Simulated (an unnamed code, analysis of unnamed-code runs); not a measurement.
# Na2WO4 (Fd-3m):Na_i (8-fold void), thermodynamic levels from a 56-atom cell

Charge states of Na_i (8-fold void) in Na2WO4 (Fd-3m), set against the band edges. Model: a cell of 56 host atoms with 1 Na put in.

Program: the unnamed code. Level of theory: place-levels on PBEsol runs: charge-transition levels and formation energies with image-charge correction and potential alignment at the atomic sites; PAW set soft_1. Results are calculated unless marked as measured.

## 1. Starting point

The cell holds 57 atoms: 17 Na, 8 W and 32 O. Its edges and angles: a = 9.109 Å, b = 9.109 Å, c = 9.109 Å, α = 90.0°, β = 90.0°, γ = 90.0°. It derives from Na2WO4 (space group Fd-3m). Nearest the centre at fractional (0.250, 0.250, 0.250): Na57 at 0.00 Å, Na1 at 1.97 Å, Na13 at 1.97 Å, Na5 at 1.97 Å, Na9 at 1.97 Å, O41 at 2.16 Å, O45 at 2.16 Å, O49 at 2.16 Å.

Screening for the image-charge correction: ε∞ = 2.86, ε0 = 6.10, from a response run on this crystal (DFPT, PBEsol) at that run's own cell.

The cell's shortest repeat is 9.1 Å.

## 2. What was run first

A transition level is the Fermi level at which two charge states cost the same, so each charge needs its own total energy, at its own relaxed structure.

Random displacements of about 0.05 Å break the site symmetry at the start, so that the relaxation can reach a distorted minimum if there is one. Forces are taken at the zone centre alone. The cell holds 1 electron more than the neutral one, with a uniform background that keeps it neutral on the whole.

The sampling was tested on the host first: at the k-points planned (1x1x1 Gamma-centred) its energy lies 0.003 eV an atom from the dense-mesh value, under the bound of 0.02 eV set for this test; that bounds the host's error, not the defect's.

One state's input; the others differ in charge, spin, start and seed, and in occupations where the table says so.

Contents of qm1.relax_smeared/input.yaml:

```yaml
crystal:
  lattice:
    - [9.10882359, 0.0, 0.0]
    - [0.0, 9.10882359, 0.0]
    - [0.0, 0.0, 9.10882359]
  atoms:
    - { symbol: Na, position: [0.125, 0.375, 0.375] }
    - { symbol: Na, position: [0.125, 0.875, 0.875] }
    - { symbol: Na, position: [0.625, 0.375, 0.875] }
    - { symbol: Na, position: [0.625, 0.875, 0.375] }
    - { symbol: Na, position: [0.375, 0.125, 0.375] }
    - { symbol: Na, position: [0.375, 0.625, 0.875] }
    - { symbol: Na, position: [0.875, 0.125, 0.875] }
    - { symbol: Na, position: [0.875, 0.625, 0.375] }
    - { symbol: Na, position: [0.375, 0.375, 0.125] }
    - { symbol: Na, position: [0.375, 0.875, 0.625] }
    - { symbol: Na, position: [0.875, 0.375, 0.625] }
    - { symbol: Na, position: [0.875, 0.875, 0.125] }
    - { symbol: Na, position: [0.125, 0.125, 0.125] }
    - { symbol: Na, position: [0.125, 0.625, 0.625] }
    - { symbol: Na, position: [0.625, 0.125, 0.625] }
    - { symbol: Na, position: [0.625, 0.625, 0.125] }
    - { symbol: W, position: [0.25, 0.25, 0.75] }
    - { symbol: W, position: [0.25, 0.75, 0.25] }
    - { symbol: W, position: [0.75, 0.25, 0.25] }
    - { symbol: W, position: [0.75, 0.75, 0.75] }
    - { symbol: W, position: [0.0, 0.0, 0.5] }
    - { symbol: W, position: [0.0, 0.5, 0.0] }
    - { symbol: W, position: [0.5, 0.0, 0.0] }
    - { symbol: W, position: [0.5, 0.5, 0.5] }
    - { symbol: O, position: [0.36327612, 0.13672388, 0.63672388] }
    - { symbol: O, position: [0.36327612, 0.63672388, 0.13672388] }
    - { symbol: O, position: [0.86327612, 0.13672388, 0.13672388] }
    - { symbol: O, position: [0.86327612, 0.63672388, 0.63672388] }
    - { symbol: O, position: [0.13672388, 0.36327612, 0.63672388] }
    - { symbol: O, position: [0.13672388, 0.86327612, 0.13672388] }
    - { symbol: O, position: [0.63672388, 0.36327612, 0.13672388] }
    - { symbol: O, position: [0.63672388, 0.86327612, 0.63672388] }
    - { symbol: O, position: [0.13672388, 0.13672388, 0.86327612] }
    - { symbol: O, position: [0.13672388, 0.63672388, 0.36327612] }
    - { symbol: O, position: [0.63672388, 0.13672388, 0.36327612] }
    - { symbol: O, position: [0.63672388, 0.63672388, 0.86327612] }
    - { symbol: O, position: [0.36327612, 0.36327612, 0.86327612] }
    - { symbol: O, position: [0.36327612, 0.86327612, 0.36327612] }
    - { symbol: O, position: [0.86327612, 0.36327612, 0.36327612] }
    - { symbol: O, position: [0.86327612, 0.86327612, 0.86327612] }
    - { symbol: O, position: [0.38672388, 0.11327612, 0.11327612] }
    - { symbol: O, position: [0.38672388, 0.61327612, 0.61327612] }
    - { symbol: O, position: [0.88672388, 0.11327612, 0.61327612] }
    - { symbol: O, position: [0.88672388, 0.61327612, 0.11327612] }
    - { symbol: O, position: [0.11327612, 0.38672388, 0.11327612] }
    - { symbol: O, position: [0.11327612, 0.88672388, 0.61327612] }
    - { symbol: O, position: [0.61327612, 0.38672388, 0.61327612] }
    - { symbol: O, position: [0.61327612, 0.88672388, 0.11327612] }
    - { symbol: O, position: [0.11327612, 0.11327612, 0.38672388] }
    - { symbol: O, position: [0.11327612, 0.61327612, 0.88672388] }
    - { symbol: O, position: [0.61327612, 0.11327612, 0.88672388] }
    - { symbol: O, position: [0.61327612, 0.61327612, 0.38672388] }
    - { symbol: O, position: [0.38672388, 0.38672388, 0.38672388] }
    - { symbol: O, position: [0.38672388, 0.88672388, 0.88672388] }
    - { symbol: O, position: [0.88672388, 0.38672388, 0.88672388] }
    - { symbol: O, position: [0.88672388, 0.88672388, 0.38672388] }
  supercell: [1, 1, 1]
  defects: [{ interstitial: { symbol: Na, position: [0.25, 0.25, 0.25] } }]
total_charge: -1
basis:
  ecutwfc: 420
  xc_grid: 2
hamiltonian:
  xc: pbesol
  pseudopotentials: { kind: paw, paw: { folder: soft_1 }, xc_functional: pbe }
kpoints:
  mp_grid: { grid: [1, 1, 1] }
scf:
  occupations: { method: fermi_dirac, width: 0.01 }
  max_iter: 80
output:
  forces: true
  charged_corrections: { epsilon: 2.86, static_epsilon: 6.1 }
relax:
  f_tol: 0.01
  max_steps: 80
  random_displacement: { amplitude: 0.05, seed: 763 }
checkpoint:
  write: "../qm1.relax_smeared.run"
  compress: false
  write_wavefunctions: true
  write_every: 100000
```

Command:

```
dft run input.yaml --threads 4 --pin off --max-ram 7536MiB --backend cpu --events-out ev --progress --plain --runs-dir out
```

The run of this state that the levels use, under PBEsol:

Contents of qm1.point/input.yaml:

```yaml
crystal:
  checkpoint: "../qm1.relax_smeared.run"
  host: checkpoint
total_charge: -1
basis:
  ecutwfc: 420
  xc_grid: 2
hamiltonian:
  xc: pbesol
  pseudopotentials: { kind: paw, paw: { folder: soft_1 }, xc_functional: pbe }
kpoints:
  mp_grid: { grid: [1, 1, 1] }
scf:
  occupations: { method: fermi_dirac, width: 0.01 }
  max_iter: 80
output:
  forces: true
  eigenvalues: true
  charged_corrections:
    epsilon: 2.86
    static_epsilon: 6.1
    defect_position: [0.25, 0.25, 0.25]
  eigenstates: { localisation: true }
  populations: true
  band_densities: [{ bands: [v1, v1] }, { bands: [c1, c1] }]
  write_density: true
  write_potential: true
  volumetric_format: npy
checkpoint:
  read: "../qm1.relax_smeared.run"
  write: "../qm1.point.run"
  compress: false
  write_wavefunctions: false
  write_every: 100000
```

Relaxations under PBEsol at the zone centre alone; times on 4 threads of Arm Neoverse V2, shared host:

```csv
charge,moment (μB),occupations,outcome,steps,largest displacement against the far atoms (Å),time
−1,0,fermi-dirac,converged,33,2.32,2.1 min
0,1,fermi-dirac,converged,6,0.40,55 s
−1,2,fermi-dirac,converged,52,2.36,9.9 min
```

Single points under PBEsol at the zone centre alone; times on 4 threads of Arm Neoverse V2, shared host:

```csv
charge,moment (μB),occupations,outcome,time
−1,0,fermi-dirac,converged,3.8 s
0,1,fermi-dirac,converged,13 s
−1,2,fermi-dirac,converged,13 s
```

Distances (Å) from Na57 to the nearest atoms after relaxation with PBEsol:

```csv
charge,moment (μB),1.,2.,3.,4.,5.,6.
−1,0,O 2.12,O 2.18,O 2.22,O 2.38,Na 2.58,Na 2.86
−1,2,O 2.19,O 2.22,O 2.23,O 2.36,Na 2.78,Na 2.79
0,1,O 2.13,O 2.13,O 2.14,O 2.14,Na 2.37,Na 2.37
```

## 3. place-levels, PBEsol

A charged cell interacts with its images and the background, and its potential has another zero than the host's. place-levels removes the first by a point-charge model, screened by the static dielectric constant since the ions have relaxed around the charge, and the second by comparing potentials at atoms far from the defect.

The host is a run of the defect-free crystal in the same cutoffs, grids and k-points, so that basis and sampling errors cancel in part in the differences. Its band edges come from a run of the primitive cell that searches the zone for them. Chemical potentials are energies per atom of Na (bcc), run with the same functional and cutoff.

Contents of levels.point.yaml:

```yaml
host:
  run: host.point.run
  levels_from: { run: edges.point.run }
states: [qm1.point.run, q0_M1.point.run, qm1_M2.point.run]
geometry_from:
  qm1.point.run: qm1.relax_smeared.run
  q0_M1.point.run: q0_M1.relax_smeared.run
  qm1_M2.point.run: qm1_M2.relax_smeared.run
  host.point.run: host.relax.run
chemical_potentials:
  Na:
    energy: -1475.868459
    dataset: <sha256 of the dataset>
epsilon: 2.86
static_epsilon: 6.1
vertical:
  - { from: qm1.point.run, to: qm1.point_neutral.run }
  - { from: qm1_M2.point.run, to: qm1_M2.point_neutral.run }
```

Command:

```
dft place-levels levels.point.yaml -- --threads 4 --pin off --max-ram 7536MiB
```

Numbers of over 12 decimals in the logs are rounded to 6 here.

Output:

```text
[... repeated set-up lines and file paths are left out, and long positions are rounded to six places ...]
(0/-1) 4.009 eV above the valence edge, 0.969 eV under the conduction edge
formation energy of charge 0: +3.329 eV with the Fermi level at the valence edge
formation energy of charge -1: +7.337 eV with the Fermi level at the valence edge
vertical -1 to 0: no energy, since no alignment is typed
  the change from vertical[0].from (qm1.point.run) to vertical[0].to (qm1.point_neutral.run): by its spins about the atoms it stands at 0.247 0.719 0.246, with an rms radius of about 2.2 Å (1.3 1.2 1.3 Å across the planes of the cell's vectors); [...]
vertical -1 to 0: no energy, since no alignment is typed
  the change from vertical[1].from (qm1_M2.point.run) to vertical[1].to (qm1_M2.point_neutral.run): by its potential at epsilon 2.86 it stands at 0.372 0.374 0.127, with an rms radius of about 4.4 Å (2.6 2.3 2.6 Å across the planes of the cell's vectors); [...]
  edges by pbesol of host.levels_from (edges.point.run), its mesh sampled to repeats of 32.20 Å (the valence edge -0.005 eV and the conduction edge -0.003 eV from those of the host's own run), gap 4.977 eV; the host is sampled to repeats of 9.11 Å
  the defect's cells are sampled to repeats of 9.11 Å, like sampling
  charge 0: +0.000 eV for its dipole among its images, +0.000 omitted
  charge -1: -125125.6639 eV with its correction of -0.009 eV, at epsilon 6.1, aligned at sites: +0.3765 eV, mean over 32 atomic sites at or beyond 4.55 Å from the defect at [0.2500, 0.2500, 0.2500], with -0.000000 for the charge's moments and without [...]
  charge -1: states[0] (qm1.point.run) stands 0.133 eV higher, with a moment of 0.00 μB against 2.00
  of states[1] (q0_M1.point.run): its only k-point is the zone centre, where a defect's energies can be off by tenths of an eV or more: see "From the zone centre to a mesh" in the quickstart; [...]
  of states[2] (qm1_M2.point.run): how wide its charge is, is not read beside other atoms or cores, and a band state would take no correction. [...]
  of states[0] (qm1.point.run): how wide its charge is, is not read beside other atoms or cores, and a band state would take no correction. [...]
  of vertical[0].from (qm1.point.run): its only k-point is the zone centre, where a defect's energies can be off by tenths of an eV or more: see "From the zone centre to a mesh" in the quickstart
  of vertical[0].to (qm1.point_neutral.run): its only k-point is the zone centre, where a defect's energies can be off by tenths of an eV or more: see "From the zone centre to a mesh" in the quickstart; [...]
  of vertical[1].from (qm1_M2.point.run): its only k-point is the zone centre, where a defect's energies can be off by tenths of an eV or more: see "From the zone centre to a mesh" in the quickstart; [...]
  of vertical[1].to (qm1_M2.point_neutral.run): its only k-point is the zone centre, where a defect's energies can be off by tenths of an eV or more: see "From the zone centre to a mesh" in the quickstart; [...]
```

Run time: 0.31 s. Hardware: 4 threads of Arm Neoverse V2, shared host.

Levels between the charges placed, in eV above the valence top:

```csv
,gap (eV),(0/−1)
PBEsol,4.98,4.01
```

Corrections by state:

```csv
charge,moment (μB),image terms and alignment (eV),band filling (eV),ε used,"over the lowest of its charge, as the program ranks them, band filling apart (eV)"
0,1.0,0.000,-,-,0.000
−1,2.0,-0.009,-,6.10,0.000
−1,0.0,0.314,-,6.10,0.133
```

The charged structures listed were also run neutral, and place-levels reads from each pair, by the potential or the spins, how wide the charge is by which they differ; that can be the carrier of either run.

```csv
charge,rms radius (Å),spread where it is widest against the cell (Å),wide from (Å),reading
−1,4.4,2.62,1.58,wide
```

The neutral runs of these pairs need not share the spin of the lowest neutral state, and very wide values only mean spread over the cell.

From the program's caveats on the states, each cut to its opening words:

- charge 0 (1 μB), −1 (2 μB), −1: its only k-point is the zone centre, where a defect's energies can be off by tenths of an eV or more
- charge 0 (1 μB): its alignment with the host at atomic sites is doubtful: the mean over the far sites moves by -0.0615 eV from their farther parts to their nearer, more than [...]
- charge 0 (1 μB), −1 (2 μB): flagged: stability check not made
- charge −1 (2 μB), −1: how wide its charge is, is not read beside other atoms or cores, and a band state would take no correction
- charge −1 (2 μB): its alignment with the host at atomic sites is doubtful: the mean over the far sites moves by +0.1047 eV from their farther parts to their nearer, more than [...]
- charge −1 (2 μB): the far atoms show a dipole or second moment of the defect's charge, for which the correction takes or leaves out 0.384 eV: further moments aren't read, and [...]
- charge −1 (2 μB): its displacements don't fall off away from the defect: farther atoms stand 0.071 Å off the host's places
- charge −1: its alignment with the host at atomic sites is doubtful: the mean over the far sites moves by +0.1767 eV from their farther parts to their nearer, more than [...]
- charge −1: the far atoms show a dipole or second moment of the defect's charge, for which the correction takes or leaves out 0.332 eV: further moments aren't read, and [...]

Chemical potentials of the elements' reference phases, run alike. Formation energies (elemental references), with the Fermi level at the valence top and at the conduction bottom (gap 4.98 eV):

```csv
charge,at valence top (eV),at conduction bottom (eV),correction included (eV)
0,3.33,3.33,0.00
−1,7.34,2.36,-0.01
```

```tsv
Fermi level (eV)	lowest formation energy (eV)
0.00	3.33
0.45	3.33
0.90	3.33
1.36	3.33
1.81	3.33
2.26	3.33
2.72	3.33
3.17	3.33
3.62	3.33
4.07	3.26
4.53	2.81
4.98	2.36
```

## 4. Summary of results

- gap of the host: 4.98 eV (PBEsol)
- level (0/minus 1): 4.01 eV above the valence top
- lowest of the charges placed, just above the valence top (0.02 eV): 0
- lowest of the charges placed, just below the conduction bottom (0.02 eV): −1
- lowest formation energy at mid-gap of the charges run, elemental references: 3.33 eV
- standing of these levels: doubtful, see below

**Reading.** Of the charges placed (−1 and 0), the lowest changes at 4.01 eV (0/−1) above the valence top, in a gap of 4.98 eV. A neutral run at a charged structure lies 0.78 eV below the neutral state placed. Unless it holds a band carrier, charge 0 isn't at its lowest here, and with that energy the steps would read (0/−1) 4.79 eV, which can change which charges are lowest. Charges above 0 and below −1 were not placed, so these runs say nothing of levels that involve them. States placed: 0 at 1 μB; −1 at 2 μB and 0 μB. Other spin states or structures, where not listed, weren't placed. At charge −1 the atom put in ends up to 2.4 Å from its starting place, so the name tells the start alone and the levels can join different sites. The program doubts the alignment of potentials for at least one state, a sign that the cell is small. What this leaves open: sampling at the zone centre alone can move energies of charged and open-shell states by tenths of an eV or more in cells of this size; PBEsol makes the gap too small and tends to spread out bound carriers; where a gas molecule sets a chemical potential or the host's formation energy, its binding is uncorrected; spin–orbit coupling, which can matter with heavy atoms, is left out.

[Logs are printed without paths, hosts, clocks, repeated set-up lines and the standing remarks that a program may print on its own settings, such as how far it seeks lower states.]

[Hosts, paths, dates, database ids (printed as entryN), source tags and the programs' standing remarks are cut or masked in the printed files.]

[Where a table of states has a column of steps, it counts the stored structures, which are thinned; the runs took as many ionic steps or more.]

[A defect's name tells the site on which it was built; relaxed atoms can leave that site.]

[For some hosts the program warned that the k-mesh of the response run may be too coarse for force constants and the static dielectric constant; such warnings are not shown here.]
